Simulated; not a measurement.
# YbSb2 (Cmcm): electron–phonon coupling and resistivity

Aim: how strongly do electrons couple to phonons in YbSb2 (Cmcm), and what resistivity does that give?

Calculated with an electronic-structure code; DFT PBEsol, scalar-relativistic, plane waves, PAW; PAW set soft_1.

**What experiment says.**

For YbSb2 (Sb-flux-grown single crystal), “Type I Superconductivity in YbSb2 Single Crystals” (2012, arxiv:1202.4772) gives, by relaxation heat capacity: Sommerfeld coefficient γ (from linear fit of Cp/T vs T^2 at H = 0, per formula unit) 3.18 mJ/(mol K²).

## (1) The starting structure

The structure is orthorhombic, space group Cmcm (No. 63). Conventional cell: a = 4.596 Å, b = 16.877 Å, c = 4.343 Å, α = 90.00°, β = 90.00°, γ = 90.00°. Yb has 10 Sb at 3.23 to 3.60 Å nearest. Sb has 2 Sb at 3.01 Å and 6 Yb at 3.23 to 3.60 Å nearest. Sb has 4 Sb at 3.17 Å and 4 Yb at 3.31 to 3.39 Å nearest. Farther neighbours are not listed.

Coordinates:

```cif
data_structure
_symmetry_space_group_name_H-M 'Cmcm'
_symmetry_Int_Tables_number 63
_cell_length_a 4.5965
_cell_length_b 16.8768
_cell_length_c 4.3430
_cell_angle_alpha 90.000
_cell_angle_beta 90.000
_cell_angle_gamma 90.000
_cell_volume 336.90
loop_
_atom_site_label
_atom_site_type_symbol
_atom_site_symmetry_multiplicity
_atom_site_Wyckoff_symbol
_atom_site_fract_x
_atom_site_fract_y
_atom_site_fract_z
_atom_site_occupancy
Yb1 Yb 4 c 0.00000 0.10222 0.25000 1
Sb1 Sb 4 c 0.00000 0.43828 0.25000 1
Sb2 Sb 4 c 0.50000 0.24329 0.25000 1
```

## (2) Relaxation

The structure is brought to rest under this functional.

File input.yaml:

```yaml
crystal:
  lattice:
    - [2.298246, -8.43838, 0.0]
    - [2.298246, 8.43838, 0.0]
    - [0.0, 0.0, 4.34302]
  atoms:
    - { symbol: Yb, position: [0.897776, 0.102224, 0.75] }
    - { symbol: Yb, position: [0.102224, 0.897776, 0.25] }
    - { symbol: Sb, position: [0.56172, 0.43828, 0.75] }
    - { symbol: Sb, position: [0.43828, 0.56172, 0.25] }
    - { symbol: Sb, position: [0.256709, 0.743291, 0.75] }
    - { symbol: Sb, position: [0.743291, 0.256709, 0.25] }
kpoints:
  mp_grid: { grid: [6, 6, 6] }
hamiltonian:
  xc: pbesol
  pseudopotentials: { kind: paw, paw: { folder: soft_1 }, xc_functional: pbe }
scf:
  occupations: { method: gaussian, width: 0.1 }
output:
  forces: true
  stress: true
  eigenvalues: true
relax:
  adjacent_minimum: "off"
  f_tol: 0.005
  max_steps: 80
  cell: { stress_tol: 0.05 }
```

Command:

```bash
$ dft run input.yaml --threads 8 --pin off --max-ram 20480MiB --backend cpu --events-out ev --progress --plain --runs-dir out
```

Numbers of over 12 decimals in the logs are rounded to 6 here.

Output:

```text
Engine: dft, aarch64-unknown-linux-gnu
Pseudopotentials: kind: paw
Pseudopotential: Yb, paw, valence charge 24, recommended cutoff 420 eV (normal), soft_1/Yb.paw
Pseudopotential: Sb, paw, valence charge 15, recommended cutoff 420 eV (normal), soft_1/Sb.paw
Functional definition: PBEsol
  exchange = pbesol_x
  correlation = pbesol_c
Crystal: 6 atoms, lattice volume = 168.452 Å³
Basis set: ecut = 420 eV, 3309 PW (Γ), exchange–correlation on 120×120×60 points (8 copies of the dense FFT grid, shifted against one another)
Bands: 65, of which v1, the nominal top of the filled ones, is band 54 counted from 1 (53 counted from 0)
Symmetry: 8 space group operations
Space group: Cmcm (ITA 63), of the structure as read, at distance tolerance 5.5e-5 Å
k-points: 52 of 216
Non-local potential: Yb, projectors of the file, l = 0: 3, l = 1: 2, l = 2: 2, l = 3: 3
Non-local potential: Sb, projectors of the file, l = 0: 2, l = 1: 2, l = 2: 2, l = 3: 1
PAW form: soft (Blöchl's): semilocal exchange-correlation on the pseudo side does not see the compensation charge
PAW frozen core: Yb, regenerated for the run's functional, and the local potential with it (the file was generated under x = pbe(κ = 0.804, μ = 0.219515), c = pbe(β = 0.066725))
PAW frozen core: Sb, regenerated for the run's functional, and the local potential with it (the file was generated under x = pbe(κ = 0.804, μ = 0.219515), c = pbe(β = 0.066725))
PAW one-centre angular grid: Yb, 590 points (default); XC on 64 Gauss nodes
PAW one-centre angular grid: Sb, 590 points (default); XC on 64 Gauss nodes
Initial density: superposition of atomic densities (chi_scale 0.1, normalization cell)
Initial wavefunctions: pseudopotential atomic-orbital guess
Functional: x = pbesol(κ = 0.804, μ = 0.123457), c = pbesol(β = 0.046)
SCF iter   1: F=—  HF=-52990.497894 eV  |F-HF|=—  |Δ(HF+E_count)|=         —  Δρ=3.49e-2  dr2=1.93e0  ethr=3.10e-3  ⟨swp⟩=7.4  Hψ=14244  notcnv=0
preconditioner: auto → Kerker (q_TF=auto, 2.533 Å⁻¹)  [metal: Δε(μ)=0.020 eV  Ē_g=17.826 eV  σ=0.100 eV  W_gap=0.11  n_scr=44 (ndim 8)  ℏωp=29.2 eV  f_vac=0.000  D(μ)=1.70/eV (n_scr^D=2)]
SCF iter   2: F=—  HF=-52990.321949 eV  |F-HF|=—  |Δ(HF+E_count)|=   1.76e-1  Δρ=1.13e-2  dr2=1.90e-1  ethr=1.79e-3  ⟨swp⟩=3.0  Hψ=5278  notcnv=0  defer=238
SCF iter   3: F=—  HF=-52990.280638 eV  |F-HF|=—  |Δ(HF+E_count)|=   4.13e-2  Δρ=7.49e-3  dr2=1.07e-1  ethr=1.75e-4  ⟨swp⟩=2.4  Hψ=6283  notcnv=0  defer=238
SCF iter   4: F=—  HF=-52990.266132 eV  |F-HF|=—  |Δ(HF+E_count)|=   1.45e-2  Δρ=3.87e-3  dr2=2.41e-2  ethr=9.92e-5  ⟨swp⟩=2.4  Hψ=5162  notcnv=0  defer=238
SCF iter   5: F=—  HF=-52990.264884 eV  |F-HF|=—  |Δ(HF+E_count)|=   1.25e-3  Δρ=1.86e-3  dr2=7.41e-3  ethr=2.24e-5  ⟨swp⟩=2.5  Hψ=6488  notcnv=0  defer=229
SCF iter   6: F=—  HF=-52990.264438 eV  |F-HF|=—  |Δ(HF+E_count)|=   4.45e-4  Δρ=3.75e-4  dr2=3.40e-4  ethr=6.86e-6  ⟨swp⟩=2.0  Hψ=4135  notcnv=0  defer=229
SCF iter   7: F=—  HF=-52990.264241 eV  |F-HF|=—  |Δ(HF+E_count)|=   1.97e-4  Δρ=2.82e-4  dr2=1.88e-4  ethr=3.15e-7  ⟨swp⟩=2.8  Hψ=6340  notcnv=0  defer=229
SCF iter   8: F=—  HF=-52990.264230 eV  |F-HF|=—  |Δ(HF+E_count)|=   1.14e-5  Δρ=2.08e-4  dr2=7.31e-5  ethr=1.74e-7  ⟨swp⟩=2.4  Hψ=5047  notcnv=0  defer=229
SCF iter   9: F=—  HF=-52990.264164 eV  |F-HF|=—  |Δ(HF+E_count)|=   6.59e-5  Δρ=6.25e-5  dr2=7.43e-6  ethr=6.76e-8  ⟨swp⟩=1.5  Hψ=3730  notcnv=0  defer=229
SCF iter  10: F=—  HF=-52990.264163 eV  |F-HF|=—  |Δ(HF+E_count)|=   6.16e-7  Δρ=1.32e-5  dr2=3.66e-7  ethr=6.88e-9  ⟨swp⟩=1.9  Hψ=4331  notcnv=0  defer=229
SCF iter  11: F=-52990.264163 eV  HF=-52990.264163 eV  |F-HF|=4.44e-9  |Δ(HF+E_count)|=   2.99e-8  Δρ=2.22e-6  dr2=1.11e-8  ethr=9.26e-11  ⟨swp⟩=14.8  Hψ=23321  notcnv=0
SCF 1 converged in 11 iterations: F = -52990.264163 eV  dr2 = 1.11e-8
  greatest PAW one-centre occupation: 0.999 electrons in one spin orbital (limit 2), on the Yb atom at site 1 (counted from 0), in its partial waves of l = 0
relax step   1: F+E_penalty+E_count = -52990.26416309 eV  Δ(F+E_penalty+E_count) = +0.000e0 eV  max|allowed force component| = 1.653e-1 eV/Å  Δτ_max = 0.0000 Å  P = -3.987 GPa  Ω = 168.452 Å³  (11 SCF iters, dr2 threshold 1.00e-7 eV, accepted)
Crystal: 6 atoms, lattice volume = 150.064 Å³
Basis set: ecut = 420 eV, 2899 PW (Γ), exchange–correlation on 120×120×60 points (8 copies of the dense FFT grid, shifted against one another)
Initial density: handed on by an earlier stage of this run
Initial wavefunctions: those handed on with the density
iter 1 solved again at ethr=3.13e-4 eV; its pass at ethr=3.10e-3 eV (dr2=3.38e-1 eV) is discarded
SCF iter   1: F=—  HF=-52990.525837 eV  |F-HF|=—  |Δ(HF+E_count)|=         —  Δρ=1.83e-2  dr2=3.23e-1  ethr=3.13e-4  ⟨swp⟩=2.1  Hψ=25164  notcnv=0
preconditioner: auto → Kerker (q_TF=auto, 2.583 Å⁻¹)  [metal: Δε(μ)=0.027 eV  Ē_g=18.062 eV  σ=0.100 eV  W_gap=0.15  n_scr=44 (ndim 8)  ℏωp=30.9 eV  f_vac=0.000  D(μ)=3.06/eV (n_scr^D=18)]
SCF iter   2: F=—  HF=-52990.479697 eV  |F-HF|=—  |Δ(HF+E_count)|=   4.61e-2  Δρ=8.11e-3  dr2=8.49e-2  ethr=2.99e-4  ⟨swp⟩=3.1  Hψ=4912  notcnv=0
SCF iter   3: F=—  HF=-52990.469852 eV  |F-HF|=—  |Δ(HF+E_count)|=   9.85e-3  Δρ=1.50e-3  dr2=9.00e-3  ethr=7.86e-5  ⟨swp⟩=4.0  Hψ=7108  notcnv=0
SCF iter   4: F=—  HF=-52990.467744 eV  |F-HF|=—  |Δ(HF+E_count)|=   2.11e-3  Δρ=6.89e-4  dr2=2.33e-3  ethr=8.34e-6  ⟨swp⟩=2.3  Hψ=5680  notcnv=0
SCF iter   5: F=—  HF=-52990.467399 eV  |F-HF|=—  |Δ(HF+E_count)|=   3.45e-4  Δρ=3.32e-4  dr2=7.00e-4  ethr=2.16e-6  ⟨swp⟩=2.1  Hψ=5634  notcnv=0
SCF iter   6: F=—  HF=-52990.467258 eV  |F-HF|=—  |Δ(HF+E_count)|=   1.40e-4  Δρ=2.18e-4  dr2=1.23e-4  ethr=6.48e-7  ⟨swp⟩=2.2  Hψ=6274  notcnv=0
SCF iter   7: F=—  HF=-52990.467201 eV  |F-HF|=—  |Δ(HF+E_count)|=   5.69e-5  Δρ=4.47e-5  dr2=7.04e-6  ethr=1.14e-7  ⟨swp⟩=2.3  Hψ=6398  notcnv=0
SCF iter   8: F=—  HF=-52990.467201 eV  |F-HF|=—  |Δ(HF+E_count)|=   1.90e-7  Δρ=4.77e-5  dr2=3.40e-6  ethr=6.52e-9  ⟨swp⟩=3.2  Hψ=7454  notcnv=0
SCF iter   9: F=—  HF=-52990.467201 eV  |F-HF|=—  |Δ(HF+E_count)|=   2.79e-7  Δρ=1.76e-5  dr2=6.62e-7  ethr=3.15e-9  ⟨swp⟩=2.3  Hψ=6308  notcnv=0
SCF iter  10: F=-52990.467201 eV  HF=-52990.467201 eV  |F-HF|=9.34e-8  |Δ(HF+E_count)|=   1.35e-7  Δρ=8.92e-6  dr2=1.22e-7  ethr=5.56e-10  ⟨swp⟩=12.4  Hψ=25566  notcnv=0
SCF 2 converged in 10 iterations: F = -52990.467201 eV  dr2 = 1.22e-7
relax step   2: F+E_penalty+E_count = -52990.46720060 eV  Δ(F+E_penalty+E_count) = -2.030e-1 eV  max|allowed force component| = 1.820e-1 eV/Å  Δτ_max = 0.0722 Å  P = +1.683 GPa  Ω = 150.064 Å³  energy of the carried Pulay correction = +4.443e-3 eV  (10 SCF iters, dr2 threshold 6.00e-7 eV, accepted)
Crystal: 6 atoms, lattice volume = 154.655 Å³
Basis set: ecut = 420 eV, 3015 PW (Γ), exchange–correlation on 120×120×60 points (8 copies of the dense FFT grid, shifted against one another)
iter 1 solved again at ethr=3.22e-5 eV; its pass at ethr=3.10e-3 eV (dr2=3.48e-2 eV) is discarded
SCF iter   1: F=—  HF=-52990.498493 eV  |F-HF|=—  |Δ(HF+E_count)|=         —  Δρ=5.58e-3  dr2=3.85e-2  ethr=3.22e-5  ⟨swp⟩=2.2  Hψ=22148  notcnv=0
preconditioner: auto → Kerker (q_TF=auto, 2.570 Å⁻¹)  [metal: Δε(μ)=0.048 eV  Ē_g=18.117 eV  σ=0.100 eV  W_gap=0.27  n_scr=44 (ndim 8)  ℏωp=30.5 eV  f_vac=0.000  D(μ)=2.47/eV (n_scr^D=14)]
SCF iter   2: F=—  HF=-52990.493904 eV  |F-HF|=—  |Δ(HF+E_count)|=   4.59e-3  Δρ=2.27e-3  dr2=8.62e-3  ethr=3.22e-5  ⟨swp⟩=2.0  Hψ=4082  notcnv=0
SCF iter   3: F=—  HF=-52990.492821 eV  |F-HF|=—  |Δ(HF+E_count)|=   1.08e-3  Δρ=5.57e-4  dr2=7.71e-4  ethr=7.98e-6  ⟨swp⟩=2.0  Hψ=5816  notcnv=0
SCF iter   4: F=—  HF=-52990.492624 eV  |F-HF|=—  |Δ(HF+E_count)|=   1.97e-4  Δρ=2.16e-4  dr2=2.42e-4  ethr=7.14e-7  ⟨swp⟩=2.0  Hψ=5638  notcnv=0
SCF iter   5: F=—  HF=-52990.492525 eV  |F-HF|=—  |Δ(HF+E_count)|=   9.93e-5  Δρ=1.34e-4  dr2=5.14e-5  ethr=2.24e-7  ⟨swp⟩=2.1  Hψ=5631  notcnv=0
SCF iter   6: F=—  HF=-52990.492515 eV  |F-HF|=—  |Δ(HF+E_count)|=   9.59e-6  Δρ=5.33e-5  dr2=4.80e-6  ethr=4.76e-8  ⟨swp⟩=2.1  Hψ=6224  notcnv=0
SCF iter   7: F=—  HF=-52990.492514 eV  |F-HF|=—  |Δ(HF+E_count)|=   6.20e-7  Δρ=1.89e-5  dr2=6.06e-7  ethr=5.56e-10  ⟨swp⟩=11.0  Hψ=29046  notcnv=0
SCF iter   8: F=-52990.492514 eV  HF=-52990.492515 eV  |F-HF|=3.77e-7  |Δ(HF+E_count)|=   3.72e-8  Δρ=1.35e-5  dr2=3.53e-7  ethr=5.56e-10  ⟨swp⟩=8.8  Hψ=19557  notcnv=0
SCF 3 converged in 8 iterations: F = -52990.492514 eV  dr2 = 3.53e-7
relax step   3: F+E_penalty+E_count = -52990.49251413 eV  Δ(F+E_penalty+E_count) = -2.531e-2 eV  max|allowed force component| = 1.368e-2 eV/Å  Δτ_max = 0.0333 Å  P = -0.307 GPa  Ω = 154.655 Å³  energy of the carried Pulay correction = +3.252e-3 eV  (8 SCF iters, dr2 threshold 6.00e-7 eV, accepted)
[...]
relax step   4: F+E_penalty+E_count = -52990.49373788 eV  Δ(F+E_penalty+E_count) = -1.224e-3 eV  max|allowed force component| = 5.798e-3 eV/Å  Δτ_max = 0.0025 Å  P = -0.032 GPa  Ω = 153.887 Å³  energy of the carried Pulay correction = +3.447e-3 eV  (6 SCF iters, dr2 threshold 4.11e-7 eV, accepted)
[...]
relax step   5: F+E_penalty+E_count = -52990.49385956 eV  Δ(F+E_penalty+E_count) = -1.217e-4 eV  max|allowed force component| = 7.665e-3 eV/Å  Δτ_max = 0.0018 Å  P = -0.005 GPa  Ω = 153.767 Å³  energy of the carried Pulay correction = +3.478e-3 eV  (7 SCF iters, dr2 threshold 2.15e-8 eV, accepted)
[...]
relax step   6: F+E_penalty+E_count = -52990.49390368 eV  Δ(F+E_penalty+E_count) = -4.412e-5 eV  max|allowed force component| = 2.478e-3 eV/Å  Δτ_max = 0.0025 Å  P = -0.002 GPa  Ω = 153.777 Å³  energy of the carried Pulay correction = +3.475e-3 eV  (6 SCF iters, dr2 threshold 3.67e-9 eV, accepted)
Initial wavefunctions: pseudopotential atomic-orbital guess (no wavefunctions were taken with the density)
iter 1 solved again at ethr=6.57e-8 eV; its pass at ethr=3.10e-3 eV (dr2=7.10e-5 eV) is discarded
SCF iter   1: F=—  HF=-52990.490950 eV  |F-HF|=—  |Δ(HF+E_count)|=         —  Δρ=9.09e-5  dr2=2.63e-6  ethr=6.57e-8  ⟨swp⟩=5.1  Hψ=28827  notcnv=0
preconditioner: auto → Kerker (q_TF=auto, 2.572 Å⁻¹)  [metal: Δε(μ)=0.039 eV  Ē_g=18.102 eV  σ=0.100 eV  W_gap=0.21  n_scr=44 (ndim 8)  ℏωp=30.5 eV  f_vac=0.000  D(μ)=2.50/eV (n_scr^D=14)]
SCF iter   2: F=—  HF=-52990.490900 eV  |F-HF|=—  |Δ(HF+E_count)|=   4.98e-5  Δρ=6.78e-5  dr2=3.25e-6  ethr=2.43e-9  ⟨swp⟩=2.1  Hψ=6228  notcnv=0
SCF iter   3: F=—  HF=-52990.490900 eV  |F-HF|=—  |Δ(HF+E_count)|=   5.50e-7  Δρ=1.83e-5  dr2=6.32e-7  ethr=2.43e-9  ⟨swp⟩=2.1  Hψ=6199  notcnv=0
SCF iter   4: F=—  HF=-52990.490900 eV  |F-HF|=—  |Δ(HF+E_count)|=   1.81e-7  Δρ=3.41e-6  dr2=2.10e-8  ethr=5.85e-10  ⟨swp⟩=2.1  Hψ=6200  notcnv=0
SCF iter   5: F=—  HF=-52990.490900 eV  |F-HF|=—  |Δ(HF+E_count)|=   8.63e-9  Δρ=1.53e-6  dr2=1.79e-9  ethr=1.94e-11  ⟨swp⟩=2.5  Hψ=6234  notcnv=0
SCF iter   6: F=—  HF=-52990.490900 eV  |F-HF|=—  |Δ(HF+E_count)|=  7.71e-10  Δρ=3.69e-7  dr2=4.06e-10  ethr=1.66e-12  ⟨swp⟩=2.3  Hψ=6098  notcnv=0
SCF iter   7: F=—  HF=-52990.490900 eV  |F-HF|=—  |Δ(HF+E_count)|=  4.37e-11  Δρ=1.12e-7  dr2=6.43e-11  ethr=1.00e-12  ⟨swp⟩=1.0  Hψ=3380  notcnv=0
SCF iter   8: F=-52990.490900 eV  HF=-52990.490900 eV  |F-HF|=1.46e-11  |Δ(HF+E_count)|=  1.46e-11  Δρ=3.97e-8  dr2=6.77e-12  ethr=1.00e-12  ⟨swp⟩=6.5  Hψ=17229  notcnv=0
SCF 7 converged in 8 iterations: F = -52990.490900 eV  dr2 = 6.77e-12
relax step   7: F+E_penalty+E_count = -52990.49090013 eV  Δ(F+E_penalty+E_count) = +3.004e-3 eV  max|allowed force component| = 2.590e-3 eV/Å  Δτ_max = 0.0000 Å  P = -0.012 GPa  Ω = 153.777 Å³  stress off target by 1.85e-2 GPa  SCF on the basis re-selected at this cell (its energy is not comparable with the rows above)  (8 SCF iters)
basis re-selected at this cell: Δ(F+E_penalty+E_count) = +3.004e-3 eV, ΔP = -0.011 GPa vs the last step (what re-selecting the basis moved, of the pressure what is left beyond the Pulay correction that the steps carried, after the strain that the cell walked since its last selection, with what the two solves' SCF thresholds leave and, on support functions, any second-order correction that the steps lacked; it is no m [...]
SCF converged after 8 iterations
Free energy (F): -52990.490900 eV
Harris-Foulkes:  -52990.490900 eV  (|F-HF|=1.46e-11)
Internal energy: -52990.478404 eV  (E = F + TS)
E sigma→0 (E₀):  -52990.484652 eV
Entropy (-TS):   -0.012497 eV (-2.083 meV/atom)
Fermi energy:    13.386381 eV
--- Per-component energies (eV) ---
  E_band       = -342.903321
  E_kinetic    = 1353.716686
  E_local      = -18245.203518  (includes V_loc(G=0)·N_el)
  E_nonlocal   = 3473.125541
  E_hartree    = 7851.123111
  E_xc         = -718.202602
  E_vxc        = -744.646775  (∫ρ·V_xc dr)
  E_paw        = -32675.279506  (= ΣΔE_a)
  E_vpaw       = -1882.142061  (= ΣTr[D̂ρ^β])
  E_aug_tail   = 0.000547  (compensation charges beyond the density's cutoff)
  E_ewald      = -14033.340519
  E_core_change = 3.581857  (= ΣΔE_core)
  E_smearing   = -0.012497  (= −TS)
  E_closure    = 0.000000  (closes the sum)
  Σ components = -52990.490900   (vs F -52990.490900, Δ=0.00e0)
--- Forces (eV/Å), atoms counted from 1 ---
  atom   1  Yb     0.00000000    -0.00035842     0.00000000
  atom   2  Yb     0.00000000     0.00035842     0.00000000
  atom   3  Sb     0.00000000     0.00077451     0.00000000
  atom   4  Sb     0.00000000    -0.00077451     0.00000000
  atom   5  Sb     0.00000000     0.00258988     0.00000000
  atom   6  Sb     0.00000000    -0.00258988     0.00000000
  max |Σ_I F_I| component: 0.00e0 eV/Å
--- Stress (GPa, compression-positive) ---
       -0.006653       0.000000       0.000000
        0.000000      -0.018491       0.000000
        0.000000       0.000000      -0.011447
  P = ⅓ Tr σ = -0.0122 GPa (-0.122 kbar)
--- Band table (eV; the first three rows and the last of 52) ---
  k-point 0: bands = [... 50 lower, 12.9536, 12.9683, 12.9971, 13.5952, 14.3457, 14.3955, 14.9575, 14.9690, ... 7 higher]
  k-point 1: bands = [... 50 lower, 12.9530, 12.9568, 12.9863, 13.6622, 13.9176, 14.5649, 14.6763, 15.3158, ... 7 higher]
  k-point 2: bands = [... 50 lower, 12.9350, 12.9526, 13.0257, 13.1448, 13.4822, 13.9843, 14.3611, 14.7668, ... 7 higher]
  k-point 51: bands = [... 50 lower, 12.9392, 12.9392, 12.9991, 12.9991, 13.0386, 13.0386, 15.4797, 15.4797, ... 7 higher]
--- Relaxed structure (6 steps of the walk, 6 accepted, 1 SCFs on fresh bases) ---
  F+E_penalty+E_count = -52990.49090013 eV   max|allowed force component| = 2.590e-3 eV/Å   (the final SCF, on the basis selected at the relaxed cell)
  cell:  # Å, volume = 153.7774 Å³
    - [2.196998, -8.162091, 0.0]
    - [2.196998, 8.162091, 0.0]
    - [0.0, 0.0, 4.287771]
  atoms:
    - { symbol: Yb, position: [0.898041, 0.101959, 0.750000] }
    - { symbol: Yb, position: [0.101959, 0.898041, 0.25] }
    - { symbol: Sb, position: [0.564940, 0.435060, 0.750000] }
    - { symbol: Sb, position: [0.435060, 0.564940, 0.25] }
    - { symbol: Sb, position: [0.252841, 0.747159, 0.750000] }
    - { symbol: Sb, position: [0.747159, 0.252841, 0.25] }
```

Wall time 48 s (8 threads of Arm Neoverse V1, shared host); peak memory 1.1 GiB.

Step by step:

| step | energy less that of the first step (eV) | largest force component (eV/Å) | pressure (GPa) | volume (Å³) |
| --- | --- | --- | --- | --- |
| 1 | 0.0000 | 0.1653 | -3.99 | 168.45 |
| 2 | -0.2030 | 0.1820 | 1.68 | 150.06 |
| 3 | -0.2284 | 0.0137 | -0.31 | 154.66 |
| 4 | -0.2296 | 0.0058 | -0.03 | 153.89 |
| 5 | -0.2297 | 0.0077 | 0.00 | 153.77 |
| 6 | -0.2297 | 0.0025 | 0.00 | 153.78 |
| 7* | -0.2267 | 0.0026 | -0.01 | 153.78 |

Relaxation steps marked * repeat the geometry before them on a plane-wave basis chosen anew for their cell, so energy and pressure can jump there.

Forces are held to the 8 operations that the run works with; a distortion that breaks them can't arise in this run.

| conventional cell, symmetrised | before | after | change |
| --- | --- | --- | --- |
| a (Å) | 4.596 | 4.394 | -4.4 % |
| b (Å) | 16.877 | 16.324 | -3.3 % |
| c (Å) | 4.343 | 4.288 | -1.3 % |
| volume (Å³/atom) | 28.08 | 25.63 | -8.7 % |

The atoms that moved most (Å, as changes of fractional coordinates times the final cell):

| atom | dx | dy | dz | length |
| --- | --- | --- | --- | --- |
| Sb6 | 0.000 | -0.063 | 0.000 | 0.063 |
| Sb5 | 0.000 | 0.063 | 0.000 | 0.063 |
| Sb4 | 0.000 | 0.053 | 0.000 | 0.053 |
| Sb3 | 0.000 | -0.053 | 0.000 | 0.053 |

Final coordinates:

```xyz
6
Lattice="2.1970 -8.1621 0.0000 2.1970 8.1621 0.0000 0.0000 0.0000 4.2878" Properties=species:S:1:pos:R:3 pbc="T T T"
Yb    2.1970   -6.4977    3.2158
Yb    2.1970    6.4977    1.0719
Sb    2.1970   -1.0601    3.2158
Sb    2.1970    1.0601    1.0719
Sb    2.1970    4.0347    3.2158
Sb    2.1970   -4.0347    1.0719
```

Numbers from this step:

```yaml
pressure: -0.01220 GPa
volume_per_atom: 25.63 Å³/atom
metallic_on_mesh: yes
gap_on_the_k_mesh: 0 eV
```

The largest force is now 0.0026 eV/Å and the largest stress component 0.018 GPa.

## (3) Relaxing cell and atoms

The cell moved far, so the relaxation is started again from the new cell to confirm it.

input.yaml, the sections that differ from step 2:

```yaml
crystal:
  lattice:
    - [2.1969978801, -8.16209129, 0.0]
    - [2.1969978801, 8.16209129, 0.0]
    - [0.0, 0.0, 4.2877707735]
  atoms:
    - { symbol: Yb, position: [0.8980411669, 0.1019588331, 0.75] }
    - { symbol: Yb, position: [0.1019588331, 0.8980411669, 0.25] }
    - { symbol: Sb, position: [0.5649403237, 0.4350596763, 0.75] }
    - { symbol: Sb, position: [0.4350596763, 0.5649403237, 0.25] }
    - { symbol: Sb, position: [0.2528407184, 0.7471592816, 0.75] }
    - { symbol: Sb, position: [0.7471592816, 0.2528407184, 0.25] }
# kpoints, hamiltonian, scf, output, relax: as in step 2
```

Output:

```text
[the first part of the log is left out]
  E_closure    = 0.000000  (closes the sum)
  Σ components = -52990.490900   (vs F -52990.490900, Δ=0.00e0)
--- Forces (eV/Å), atoms counted from 1 ---
  atom   1  Yb     0.00000000    -0.00035989     0.00000000
  atom   2  Yb     0.00000000     0.00035989     0.00000000
  atom   3  Sb     0.00000000     0.00077394     0.00000000
  atom   4  Sb     0.00000000    -0.00077394     0.00000000
  atom   5  Sb     0.00000000     0.00258998     0.00000000
[...]
--- Relaxed structure (1 steps of the walk, 1 accepted, 1 SCFs on fresh bases) ---
[...]
cell:  # Å, volume = 153.7774 Å³
    - [2.1969978801, -8.16209129, 0.0]
    - [2.1969978801, 8.16209129, 0.0]
    - [0.0, 0.0, 4.2877707735]
  atoms:
    - { symbol: Yb, position: [0.8980411669, 0.101959, 0.75] }
    - { symbol: Yb, position: [0.101959, 0.8980411669, 0.25] }
    - { symbol: Sb, position: [0.5649403237, 0.4350596763, 0.75] }
    - { symbol: Sb, position: [0.4350596763, 0.5649403237, 0.25] }
    - { symbol: Sb, position: [0.2528407184, 0.7471592816, 0.75] }
    - { symbol: Sb, position: [0.7471592816, 0.2528407184, 0.25] }
[key lines of the parts left out:]
P = ⅓ Tr σ = -0.0122 GPa (-0.122 kbar)
```

It took 13 s on 8 threads; peak memory 0.99 GiB.

Little changed from the start: no atom moved by 0.005 Å and no cell edge by 0.1 %.

The largest force is now 0.0026 eV/Å and the largest stress component 0.018 GPa.

(Part 1 of 4 ends here.)

[Logs are printed without paths, hosts, clocks, repeated set-up lines and the standing remarks that a program may print on its own settings, such as how far it seeks lower states.]

[Hosts, paths, dates, database ids (printed as entryN), source tags and the programs' standing remarks are cut or masked in the printed files.]
